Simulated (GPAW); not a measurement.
Consider Bi2O3 (Pm).

```
Bi O
1.0
     4.21828    0.00000    0.00000
     0.00000    3.66641    0.00000
    -0.56983    0.00000    5.54980
Bi O
2 3
Direct
  0.49444 0.00000 0.48990
  0.03013 0.50000 0.02869
  0.04322 0.00000 0.26052
  0.28507 0.50000 0.68248
  0.50515 0.50000 0.21741
```

Absorber: atom 3, with 1 Bi at 2.18 Å, 2 Bi at 2.24 Å and 1 Bi at 2.76 Å (distorted tetrahedral, site symmetry m). Method: GPAW, LDA, full core hole (charged cell), 20-atom cell with 7.3 Å between holes, 4×4×4 k points, dipole transitions, Gaussian full width 0.9 eV up to 4 eV, rising linearly to 3.5 eV at 25 eV, without spin-orbit coupling.

Where do the maxima of the O K edge fall?

Main maxima up to 24 eV above the zero (height): 0.5 eV (1.54), 2.6 eV (2.68), 9.1 eV (1.08), 11.9 eV (1.14) and 22.7 eV (1.07). A K edge sees empty p states on the absorber. The total-energy difference plus the lowest empty eigenvalue puts the zero at 534.13 eV. One term is added: -8.83 eV, since the hole is spin-paired here and a spin-polarised one costs that much less in the free atom (computed apart). The photon energy is then 525.30 eV. The functional and the charged cell's background leave an error in such absolute values: in the free atom LDA prices this hole 4.1 eV below PBE (computed apart), and PBE is itself good to a few eV.

The O K spectrum (energy from the lowest empty level; intensity scaled to a mean of 1 over the first 20 eV; polarised curves are means over the symmetry-equivalent atoms):

```
E (eV)  isotropic  ε ∥ x  ε ∥ y  ε ∥ z
  -2.0       0.00   0.00   0.00   0.00
  -1.5       0.00   0.00   0.00   0.00
  -1.0       0.01   0.00   0.00   0.02
  -0.5       0.17   0.08   0.09   0.35
   0.0       0.97   0.50   0.73   1.68
   0.5       1.54   0.99   1.49   2.13
   1.0       1.16   1.03   0.94   1.51
   1.5       1.20   1.18   0.90   1.53
   2.0       2.07   1.86   2.23   2.10
   2.5       2.65   2.28   3.05   2.63
   3.0       2.49   2.27   2.90   2.29
   3.5       1.82   1.89   2.05   1.54
   4.0       1.27   1.34   1.24   1.24
   4.5       0.95   0.80   1.28   0.78
   5.0       0.75   0.47   1.48   0.32
   5.5       0.48   0.29   1.00   0.15
   6.0       0.25   0.30   0.36   0.10
   6.5       0.27   0.44   0.18   0.18
   7.0       0.37   0.44   0.30   0.36
   7.5       0.49   0.41   0.54   0.53
   8.0       0.69   0.54   0.85   0.68
   8.5       0.93   0.84   1.03   0.92
   9.0       1.08   1.13   0.93   1.17
   9.5       1.05   1.22   0.69   1.25
  10.0       0.96   1.21   0.54   1.14
  10.5       0.96   1.28   0.56   1.03
  11.0       1.04   1.44   0.68   0.99
  11.5       1.12   1.56   0.80   0.99
  12.0       1.14   1.57   0.88   0.97
  12.5       1.11   1.47   0.92   0.93
  13.0       1.06   1.33   0.95   0.90
  13.5       1.01   1.17   0.95   0.90
  14.0       0.96   1.04   0.94   0.91
  14.5       0.92   0.94   0.93   0.89
  15.0       0.88   0.87   0.92   0.85
  15.5       0.84   0.81   0.93   0.78
  16.0       0.79   0.73   0.93   0.70
  16.5       0.73   0.66   0.91   0.61
  17.0       0.67   0.60   0.86   0.55
  17.5       0.63   0.57   0.80   0.52
  18.0       0.62   0.57   0.77   0.53
  18.5       0.64   0.59   0.77   0.57
  19.0       0.68   0.62   0.79   0.63
  19.5       0.74   0.66   0.84   0.71
  20.0       0.80   0.70   0.89   0.81
  20.5       0.87   0.75   0.94   0.92
  21.0       0.94   0.81   0.97   1.03
  21.5       1.00   0.88   0.97   1.15
  22.0       1.05   0.94   0.95   1.25
  22.5       1.07   0.98   0.91   1.32
  23.0       1.07   1.00   0.85   1.34
  23.5       1.04   0.99   0.80   1.33
  24.0       1.00   0.96   0.75   1.28
  24.5       0.95   0.91   0.73   1.22
  25.0       0.92   0.85   0.74   1.16
  25.5       0.89   0.81   0.77   1.10
  26.0       0.88   0.78   0.83   1.05
  26.5       0.89   0.76   0.89   1.01
  27.0       0.89   0.75   0.97   0.97
  27.5       0.90   0.75   1.03   0.93
  28.0       0.91   0.75   1.09   0.90
  28.5       0.92   0.76   1.14   0.88
  29.0       0.93   0.77   1.17   0.86
  29.5       0.94   0.79   1.19   0.85
  30.0       0.95   0.81   1.20   0.85
  30.5       0.96   0.83   1.20   0.84
  31.0       0.96   0.86   1.19   0.82
  31.5       0.95   0.87   1.17   0.81
  32.0       0.94   0.88   1.14   0.79
```

The crystal has 3 inequivalent O sites and not all are shown here, while a measurement adds them all. The mesh is coarse (0.28 Å⁻¹ between points), so small maxima may be mesh ripples. The structure is a computed Materials Project entry and may be a hypothetical form.

What the underlying runs cost (GPAW, LDA, Bi2O3, cutoff 500 eV), all on 4 MPI ranks of Arm Neoverse V2, shared host:

| run | atoms | k-mesh | spectrum's k-mesh | empty bands | core hole | wall time |
| --- | --- | --- | --- | --- | --- | --- |
| SCF | 5 | 6×7×5 | – | – | – | 20 s |
| core-level spectrum | 20 | 3×3×3 | 4×4×4 | 206 | FCH | 13 min |

[Banner, clock and machine lines of the logs are left out without a mark of their own.]

[Logs are printed without paths, hosts, clocks, repeated set-up lines and the standing remarks that a program may print on its own settings, such as how far it seeks lower states.]

[Hosts, paths, dates, database ids (printed as entryN), source tags and the programs' standing remarks are cut or masked in the printed files.]

[Lists of maxima count a maximum above −3 eV only where it reaches 4 % of the highest in the window and stands out from its surroundings by 2 % of it (1.5 % where it reaches 55 %); shoulders and weaker maxima are passed over, and of the rest the first, up to two pre-edge ones and the few strongest are named.]
